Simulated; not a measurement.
# ZrO2 (Cubic zirconia, Fm-3m): from the cell to its phonons, part 2 of 3

How does ZrO2 (Cubic zirconia, Fm-3m) vibrate, and is this structure a minimum?

DFT LDA, scalar-relativistic, plane waves, PAW; PAW set soft_1.

So far. Step 3 (Relaxing to small forces for the phonons): The forces vanish by symmetry and the pressure is -0.004 GPa, within the tolerances set. The cell now holds 10.58 Å³/atom. The relaxed cell has a = 5.026 Å (conventional setting).

The database entry behind the starting cell differs from later determinations by our own check (about 0.5 % short), so it need not match the best structure at ambient conditions.

## Step 4: Linear response at the zone centre

The zone centre comes first: it holds the modes that light can see, as far as symmetry allows. The response to a homogeneous field gives the Born charges and the dielectric tensor.

The input, input.yaml:

```yaml
crystal:
  lattice:
    - [0.0, 2.5132368854, 2.5132368854]
    - [2.5132368854, 0.0, 2.5132368854]
    - [2.5132368854, 2.5132368854, 0.0]
  atoms:
    - { symbol: Zr, position: [0.0, 0.0, 0.0] }
    - { symbol: O, position: [0.25, 0.25, 0.25] }
    - { symbol: O, position: [0.75, 0.75, 0.75] }
kpoints:
  mp_grid: { grid: [8, 8, 8] }
hamiltonian:
  xc: lda
  pseudopotentials: { kind: paw, paw: { folder: soft_1 }, xc_functional: pbe }
scf:
  occupations: { method: fixed }
output:
  eigenvalues: true
phonons:
  method: dfpt
  dielectric: true
  rigid_motions: translations
```

On the command line:

```
$ dft run input.yaml --threads 8 --pin off --max-ram 16384MiB --backend cpu --events-out ev --progress --plain --runs-dir out
```

Numbers of over 12 decimals in the logs are rounded to 6 here.

The log of the run:

```text
[...]
Crystal: 3 atoms, lattice volume = 31.749 Å³
Basis set: ecut = 420 eV, 609 PW (Γ), exchange–correlation on 48×48×48 points (8 copies of the dense FFT grid, shifted against one another)
Bands: 16, of which v1, the nominal top of the filled ones, is band 12 counted from 1 (11 counted from 0)
Symmetry: 48 space group operations
k-points: 95 of 512 (irreducible under 4 space group operations, time reversal used)
[...]
SCF iter   1: F=—  HF=-5193.751743 eV  |F-HF|=—  |Δ(HF+E_count)|=         —  Δρ=5.61e-2  dr2=9.29e-1  ethr=3.10e-3  ⟨swp⟩=4.0  Hψ=6719  notcnv=0  defer=190
[...]
SCF iter   9: F=-5193.579285 eV  HF=-5193.579285 eV  |F-HF|=4.55e-12  |Δ(HF+E_count)|=  4.97e-10  Δρ=1.49e-7  dr2=7.95e-12  ethr=1.00e-12  ⟨swp⟩=7.0  Hψ=9961  notcnv=0
SCF 1 converged in 9 iterations: F = -5193.579285 eV  dr2 = 7.95e-12
[...]
DFPT response loops at Γ: preconditioner auto → none (the input reference at scf.mixing.eps_inf says where Resta's filter doesn't serve); β = 0.50; Broyden in place of MSR1
SCF converged after 9 iterations
Free energy (F): -5193.579285 eV
[...]
Internal energy: -5193.579285 eV  (E = F + TS)
E sigma→0 (E₀):  -5193.579285 eV
Fermi energy:    12.358904 eV
[...]
--- Band table (eV; the first three rows and the last of 95) ---
  k-point 0: bands = [... 8 lower, 6.8559, 11.8030, 11.8030, 11.8030, 15.7098, 15.7098, 19.0098, 22.2153]
  k-point 1: bands = [... 8 lower, 7.3149, 11.4274, 11.5001, 11.5001, 16.0287, 16.0287, 19.4762, 21.6399]
  k-point 2: bands = [... 8 lower, 8.3771, 10.6801, 10.9870, 10.9870, 16.4817, 16.4817, 19.3484, 21.4990]
  k-point 94: bands = [... 8 lower, 9.8958, 9.8958, 10.9221, 12.1445, 16.8666, 17.0417, 19.0002, 19.0002]
--- Phonons (Γ-DFPT): 2 representative perturbations + reference, on 95 of 512 k-points (Σ response iterations 6) ---
  k mesh reduced under 4 symmetry operations, with k and −k counted as one. Each operation leaves every solved perturbation unchanged. A smaller set is not considered because the run solves the response to a homogeneous field
  ASR residual: 1.075e-4 → 0.000e0 eV/Å²; symmetrization residual: 9.341e-7 eV/Å²
  ASR residual per site (eV/Å²): 1.07e-4 2.86e-5 2.86e-5
  Γ frequencies (cm⁻¹): 0.00 0.00 0.00 262.41 262.41 262.41 580.30 580.30 580.30
  ε∞ (high-frequency dielectric tensor):
        5.801390    -0.000000    -0.000000
       -0.000000     5.801390     0.000000
       -0.000000    -0.000000     5.801390
  ε⁰ (static dielectric tensor: ions relaxed, cell fixed):
       37.142159     0.000000     0.000000
        0.000000    37.142159    -0.000000
        0.000000    -0.000000    37.142159
  ε⁰ − ε∞ (ionic part):
       31.340769     0.000000     0.000000
        0.000000    31.340769    -0.000000
        0.000000    -0.000000    31.340769
  softest optical mode at Γ: 262.41 cm⁻¹; the repairs (sum rule, projections) moved no ω² at Γ by more than (0.79 cm⁻¹)²
  Born effective charges Z* (e; rows j = field, columns β = displacement):
    site 0:
         5.74332   -0.00000    0.00000
         0.00000    5.74332   -0.00000
        -0.00000    0.00000    5.74332
    site 1:
        -2.87166    0.00000   -0.00000
         0.00000   -2.87166    0.00000
        -0.00000   -0.00000   -2.87166
    site 2:
        -2.87166    0.00000   -0.00000
        -0.00000   -2.87166   -0.00000
         0.00000   -0.00000   -2.87166
  Z* charge neutrality: 1.954e-6 e pre-enforcement
  k-mesh period / interband length: 28.4 Å / 1.39 Å = 20.53 at k = (0.0000, 0.0000, 0.0000), direct gap 3.907 eV — 14 or more, which is no proof of convergence
  optical modes at Γ without the LO–TO term, one row a degenerate level:
      ω (cm⁻¹)  modes    IR ((D/Å)²/amu)
        262.41      3            96.3759
        580.30      3             0.0000
  optical modes at Γ + LO–TO along q̂ = [1.0000, 0.0000, 0.0000]:
      ω (cm⁻¹)  modes    IR ((D/Å)²/amu)
        262.41      2            64.2506
        580.30      3             0.0000
        663.97      1            32.1253
  optical modes at Γ + LO–TO along q̂ = [0.0000, 1.0000, 0.0000]:
      ω (cm⁻¹)  modes    IR ((D/Å)²/amu)
        262.41      2            64.2506
        580.30      3             0.0000
        663.97      1            32.1253
  optical modes at Γ + LO–TO along q̂ = [0.0000, 0.0000, 1.0000]:
      ω (cm⁻¹)  modes    IR ((D/Å)²/amu)
        262.41      2            64.2506
        580.30      3             0.0000
        663.97      1            32.1253
```

It took 3.2 s on 8 threads of Arm Neoverse V2, shared host; peak memory 0.48 GiB; 21 s of CPU time.

In the SCF lines HF is the Harris–Foulkes energy and dr2 the Hartree energy of the density residual, in eV; the loop may stop once dr2 is under the threshold and the program's other checks hold. Hψ counts applications of the Hamiltonian.

Numbers from this step:

- sum-rule residual before enforcement: 1.07e-4 eV/Å²
- miss of the charge sum rule: 1.95e-6 e
- point group: m-3m
- highest optical mode at the zone centre (no LO-TO term): 580.3 cm⁻¹
- lowest optical zone-centre mode: 262.4 cm⁻¹
- mean high-frequency dielectric constant: 5.801
- largest Born charge (third of the trace): 5.743 e
- mean static dielectric constant: 37.14
- top of the zone-centre spectrum with the field: 664.0 cm⁻¹

Without the LO-TO term. Patterns of degenerate modes are one choice out of their space. Modes at Γ, with each element's share of the kinetic energy:

```tsv
mode	frequency (cm⁻¹)	symmetry	Zr %	O %
1	0.0	acoustic	74	26
2	0.0	acoustic	74	26
3	0.0	acoustic	74	26
4	262.4	T1u	26	74
5	262.4	T1u	26	74
6	262.4	T1u	26	74
7	580.3	T2g	0	100
8	580.3	T2g	0	100
9	580.3	T2g	0	100
```

Displacements in mode 5 (262.4 cm⁻¹), the largest set to 1:
```
Zr1  0.00  0.00 -0.35
O2   0.00  0.00  1.00
O3   0.00  0.00  1.00
```

Displacements in mode 9 (580.3 cm⁻¹), the largest set to 1:
```
Zr1  0.00  0.00  0.00
O2  -0.24  0.20  1.00
O3   0.24 -0.20 -1.00
```

Optical modes at the zone centre, without and with the macroscopic field of the longitudinal modes; each column is sorted by frequency, so a row need not hold one and the same mode. Modes with and without the field, by row:

```tsv
rank among optical modes	no field (cm⁻¹)	q along (1, 0, 0) (cm⁻¹)
1	262.4	262.4
2	262.4	262.4
3	262.4	580.3
4	580.3	580.3
5	580.3	580.3
6	580.3	664
```

Born charge (rows field, columns displacement) (e), principal values of the symmetric part by kind of site:

```tsv
atom	atoms with these values	low	middle	high	mean
Zr1	1	5.74	5.74	5.74	5.74
O2	2	-2.87	-2.87	-2.87	-2.87
```

In full for O2:

```
-2.87  0.00  0.00
 0.00 -2.87  0.00
 0.00  0.00 -2.87
```

High-frequency dielectric tensor:

```
5.80 0.00 0.00
0.00 5.80 0.00
0.00 0.00 5.80
```

Static dielectric tensor (ions relaxed, fixed cell):

```
37.14  0.00  0.00
 0.00 37.14  0.00
 0.00  0.00 37.14
```

Transverse modes. Lines of the infrared spectrum (strongest = 100):

```tsv
position (cm⁻¹)	label	relative intensity
262	T1u	100
580	T2g	0.0
```

Before it was imposed, the acoustic sum rule was missed by 1.1e-4 eV/Å² and the charge sum rule by 2.0e-6 e. Small misses are needed for a sound result but don't prove that mesh and cutoff are converged. The lowest optical mode is real, 262 cm⁻¹.

## Step 5: The dispersion

Stability and thermal properties need the whole zone. Linear response on a 4×4×4 q mesh gives force constants as far as a supercell of that size would, and the tensors from the zone-centre run are typed in so that the long-range dipole term is interpolated apart.

input.yaml, the sections that differ from step 4:

```yaml
phonons:
  method: dfpt
  qmesh: [4, 4, 4]
  temperatures: { t_max: 1000, t_step: 50 }
  qpath:
    path:
      - [[0.0, 0.0, 0.0], [0.5, 0.0, 0.5], [0.625, 0.25, 0.625]]
      - [[0.375, 0.375, 0.75], [0.0, 0.0, 0.0], [0.5, 0.5, 0.5], [0.5, 0.25, 0.75], [0.5, 0.0, 0.5]]
    npoints: 10
  non_analytic_term:
    high_frequency_dielectric_tensor: [[5.8014, 0.0, 0.0], [0.0, 5.8014, 0.0], [0.0, 0.0, 5.8014]]
    born_effective_charges:
      - { species: Zr, tensor: [[5.7433, 0.0, 0.0], [0.0, 5.7433, 0.0], [0.0, 0.0, 5.7433]] }
      - { species: O, tensor: [[-2.8717, 0.0, 0.0], [0.0, -2.8717, 0.0], [0.0, 0.0, -2.8717]] }
      - { species: O, tensor: [[-2.8717, 0.0, 0.0], [0.0, -2.8717, 0.0], [0.0, 0.0, -2.8717]] }
    source: "zone-centre run at this cell"
# crystal, kpoints, hamiltonian, scf, output: as in step 4
```

The log of the run:

```text
Warning: phonons: the dynamical matrix that this run interpolates holds no multipole term above the dipole-dipole one, and a site of this crystal is no centre of inversion, so its interpolated transverse optical and acoustic branches and sound speeds can stay off near Gamma, and the density of states and the thermodynamics with them. What a run solves at a wave vector of phonons.qpoints, Gamma apart, where the deck admits one, is free of this, and under fd what a larger phonons.supercell samples
[...]
Crystal: 3 atoms, lattice volume = 31.749 Å³
Basis set: ecut = 420 eV, 609 PW (Γ), exchange–correlation on 48×48×48 points (8 copies of the dense FFT grid, shifted against one another)
Bands: 16, of which v1, the nominal top of the filled ones, is band 12 counted from 1 (11 counted from 0)
Symmetry: 48 space group operations
k-points: 29 of 512
[...]
SCF iter   1: F=—  HF=-5193.751765 eV  |F-HF|=—  |Δ(HF+E_count)|=         —  Δρ=5.61e-2  dr2=9.30e-1  ethr=3.10e-3  ⟨swp⟩=4.0  Hψ=2056  notcnv=0  defer=58
[...]
SCF iter   9: F=-5193.579285 eV  HF=-5193.579285 eV  |F-HF|=5.46e-12  |Δ(HF+E_count)|=  5.22e-10  Δρ=1.52e-7  dr2=8.47e-12  ethr=1.00e-12  ⟨swp⟩=6.9  Hψ=3043  notcnv=0
SCF 1 converged in 9 iterations: F = -5193.579285 eV  dr2 = 8.47e-12
[...]
NSCF: frozen V_eff on 29 k-points
[...]
DFPT response loops at q = (0, 0, 0) (fractional): preconditioner auto → none (the input reference at scf.mixing.eps_inf says where Resta's filter doesn't serve); β = 0.50; Broyden in place of MSR1
[...]
SCF converged after 9 iterations
Free energy (F): -5193.579285 eV
[...]
Internal energy: -5193.579285 eV  (E = F + TS)
E sigma→0 (E₀):  -5193.579285 eV
Fermi energy:    12.358904 eV
[...]
--- Band table (eV; the first three rows and the last of 29) ---
  k-point 0: bands = [... 8 lower, 6.8559, 11.8030, 11.8030, 11.8030, 15.7098, 15.7098, 19.0098, 22.2153]
  k-point 1: bands = [... 8 lower, 7.3149, 11.4274, 11.5001, 11.5001, 16.0287, 16.0287, 19.4762, 21.6399]
  k-point 2: bands = [... 8 lower, 8.3771, 10.6801, 10.9870, 10.9870, 16.4817, 16.4817, 19.3484, 21.4990]
  k-point 28: bands = [... 8 lower, 9.8958, 9.8958, 10.9221, 12.1445, 16.8666, 17.0417, 19.0002, 19.0002]
--- Phonons (Γ-DFPT): 2 representative perturbations + reference (Σ response iterations 6) ---
  ASR residual: 1.131e-4 → 0.000e0 eV/Å²; symmetrization residual: 1.385e-6 eV/Å²
  ASR residual per site (eV/Å²): 1.13e-4 2.81e-5 2.81e-5
  Γ frequencies (cm⁻¹): 0.00 0.00 0.00 262.41 262.41 262.41 580.30 580.30 580.30
--- Phonons (arbitrary-q DFPT): 8 irreducible q on the 4×4×4 mesh ---
  q = [0.0000, 0.0000, 0.0000] (star 1, of the zone-centre solve; hermiticity 2.43e-7, symmetrization 1.74e-13): -0.00 -0.00 -0.00 262.41 262.41 262.41 580.30 580.30 580.30
  q = [0.0000, 0.0000, 0.2500] (star 8, 2 solved perturbations on 288 of 512 k-point pairs; hermiticity 8.71e-8, symmetrization 4.35e-8): 107.83 107.83 198.35 330.75 330.75 538.41 555.91 555.91 637.79
[...]
q = [0.0000, 0.2500, 0.2500] (star 6, 4 solved perturbations in 528 linear systems a pass and spin channel, the states on 164 of 512 k-point pairs; hermiticity 3.86e-8, symmetrization 2.81e-8): 104.37 104.37 268.72 270.43 270.43 436.71 575.09 575.09 676.59
[...]
sum rule: each row above includes the acoustic sum rule's correction from the zone centre's row sums; it moved no ω² by more than (0.69 cm⁻¹)²
  mesh force constants: q→R imaginary residual 5.56e-18; ASR residual 1.131e-4 → 0.000e0 eV/Å²; symmetrization residual 1.421e-14 eV/Å²
  interpolated dispersion: 63 rows × 9 modes
  density of states and harmonic sums: on the 24×24×24 q-mesh, interpolated from the force constants of a 4×4×4 supercell (with the dipole–dipole term of supplied tensors)
  largest difference from the sums on the solved wave vectors: F 9.06e-3 eV, S 1.16e-5 and C_V 3.54e-6 eV/K
  zero-point energy: 0.206324 eV/cell   skipped modes (ω ≤ 0): 36, of them read as no rigid motion or as one in doubt: 33 (6.532e-2 modes/cell left out, lowest -193.03 cm⁻¹)   left out of the sums: 7.28e-3 of the cell's modes: C_V's classical limit lies that fraction below 3 k_B per atom; for a crystal, a wire or a layer, F and S can be off by more, and a phonons.interpolated_qmesh denser along its periods is the remedy for the sampling
```

Elapsed: 26 s, on 8 threads; peak memory 0.9 GiB.

Numbers from this step:

```
sum-rule residual before enforcement                    : 1.13e-4 eV/Å²
lowest frequency on the path                            : -193.0 cm⁻¹
highest frequency on the path or at a solved wavevector : 691.8 cm⁻¹
lowest mode on the q mesh (acoustic modes at Γ apart)   : -193.0 cm⁻¹
```

Frequencies (cm⁻¹) solved at each irreducible wavevector; negative means imaginary. Frequencies by wavevector, by row:

```tsv
q in reciprocal lattice units	star	mode 1	mode 2	mode 3	mode 4	mode 5	mode 6	mode 7	mode 8	mode 9
0 0 0	1	0	0	0	262.4	262.4	262.4	580.3	580.3	580.3
0 0 0.25	8	107.8	107.8	198.3	330.8	330.8	538.4	555.9	555.9	637.8
0 0 -0.5	4	126.3	126.3	266.8	408.2	408.2	515.1	515.3	515.3	593.6
0 0.25 0.25	6	104.4	104.4	268.7	270.4	270.4	436.7	575.1	575.1	676.6
0 0.25 -0.5	24	131.2	175.3	246.1	298	359	368.9	543.8	568.6	660.2
0 0.25 -0.25	12	128.4	160	249.4	265.2	429.3	457.4	481.1	585.2	640.4
0 -0.5 -0.5	3	-193	137.9	137.9	318.7	318.7	359.4	562.5	562.5	691.8
0.25 -0.5 -0.25	6	89.6	143.5	256.4	263	263	467.2	467.2	601.1	666.5
```

Interpolated from a 4×4×4 q mesh, with the LO-TO term (at Γ the limit along the path; where Γ stands inside the path, tables give the limit on arrival). Phonon branches along the path, in cm⁻¹:

```tsv
point	branch 1	branch 2	branch 3	branch 4	branch 5	branch 6	branch 7	branch 8	branch 9
Γ	0	0	0	262	262	580	580	580	664
halfway	104	104	269	270	270	437	575	575	677
X	-193	138	138	319	319	359	562	562	692
halfway	-162	136	163	312	336	354	556	566	687
U	35	132	214	287	353	378	536	572	673
jump to K	35	132	214	287	353	378	536	572	673
halfway	120	124	238	263	398	490	523	585	639
Γ	0	0	0	262	262	580	580	580	664
halfway	108	108	198	331	331	538	556	556	638
L	126	126	267	408	408	515	515	515	594
halfway	131	205	229	309	354	452	496	581	643
W	90	144	256	263	263	467	467	601	666
halfway	-132	140	182	295	324	380	537	580	682
X	-193	138	138	319	319	359	562	562	692
```

The phonon branches as a text plot (rows in cm⁻¹):

```
    673 |*******************        ******              *********
    636 |                   ********      *****     ****
    600 |                    *****             *****   *******
    563 |********************     ************     ****       ***
    526 |   *            ***    **          *********       **
    489 |    **             *****                 ** ****  *
    452 |      *            ****                    ********
    415 |                  * ** *               *****       *
    378 |       *        ****                 **   * *       **
    342 |        **********      *          **      ****      ***
    305 |       ***********       ***     **          ***   *****
    268 |*********         ***************     ******   ******
    231 |    **           ** ** *            **      ****  **
    194 |   *           **       *          *        ****    *
    157 |             **    ****  **       *       **    ********
    120 |  *   *******************  *     * **************     **
     84 |    **                  ****    ***              **
     47 | ***             *         **  **
     10 |**                          ***
    -27 |
    -64 |                *                                  *
   -101 |                                                    *
   -138 |           *   *                                     *
   -175 |            ***                                       **
         Γ           X  U|K            Γ         L        W     X
```

Tetrahedra on a 24×24×24 mesh, mean over bins of 10 cm-1. Interpolated from a 4×4×4 q mesh. The phonon density of states by wavenumber; read off at these points:

```tsv
wavenumber (cm⁻¹)	phonon density of states (1/cm⁻¹/cell)
-195	0
-165	3.7e-4
-135	4.7e-4
-105	4.3e-4
-75	3.3e-4
-45	2.9e-4
-15	3.0e-4
15	3.7e-4
55	0.00176
85	0.00437
115	0.0134
135	0.0501
145	0.0170
175	0.0114
205	0.00512
235	0.0129
265	0.0194
275	0.0260
295	0.0209
325	0.0151
355	0.0145
385	0.0112
415	0.0100
445	0.0120
485	0.00864
515	0.0148
545	0.0150
575	0.0475
605	0.00177
635	0.0120
665	0.0203
695	3.6e-4
```

The partial phonon density of states has structure finer than the step of the table below, so its rows give means over 25 cm⁻¹, whole bins alone (the curve runs from -198 to 722 cm⁻¹). Peaks (cm⁻¹: height): O 282.5: 0.0154, 577.6: 0.0386, 658.6: 0.0184; Zr 132.1: 0.0472, 247.8: 0.0142.

Phonopy on the run's constants, 19x19x19 mesh, Gaussian sigma 6.6 cm-1. Interpolated from a 4×4×4 q mesh. The partial phonon density of states by wavenumber; means over each step; values in 1/cm⁻¹/cell:

```tsv
wavenumber (cm⁻¹)	O	Zr
-175	3.3e-4	0
-150	3.8e-4	0
-125	6.8e-4	7.4e-6
-100	2.1e-4	3.0e-6
-75	4.6e-4	1.0e-5
-50	5.1e-4	2.2e-5
-25	2.9e-4	6.4e-6
0	4.7e-5	1.9e-5
25	1.5e-4	2.2e-4
50	4.0e-4	9.0e-4
75	0.00121	0.00233
100	0.00169	0.00618
125	0.00251	0.0330
150	0.00248	0.0171
175	0.00264	0.00788
200	0.00134	0.00507
225	0.00226	0.00739
250	0.00708	0.0126
275	0.0140	0.00883
300	0.0133	0.00595
325	0.0106	0.00402
350	0.0100	0.00314
375	0.0102	0.00128
400	0.0106	5.8e-4
425	0.00931	3.8e-4
450	0.00948	3.6e-4
475	0.00676	1.6e-4
500	0.0117	7.7e-5
525	0.0138	3.3e-5
550	0.0177	5.4e-5
575	0.0326	9.4e-5
600	0.00863	5.6e-5
625	0.00675	4.6e-4
650	0.0164	0.00127
675	0.0121	5.6e-4
700	0.00121	2.0e-5
```

Symmetry leaves 8 wavevectors to solve. The lowest mode among them, the acoustic zeros apart, lies at q = (0, -0.5, -0.5) and is imaginary, 193.0i cm⁻¹, so the energy falls along it.

[end of part 2 of 3]

[Logs are printed without paths, hosts, clocks, repeated set-up lines and the standing remarks that a program may print on its own settings, such as how far it seeks lower states.]

[Hosts, paths, dates, database ids (printed as entryN), source tags and the programs' standing remarks are cut or masked in the printed files.]
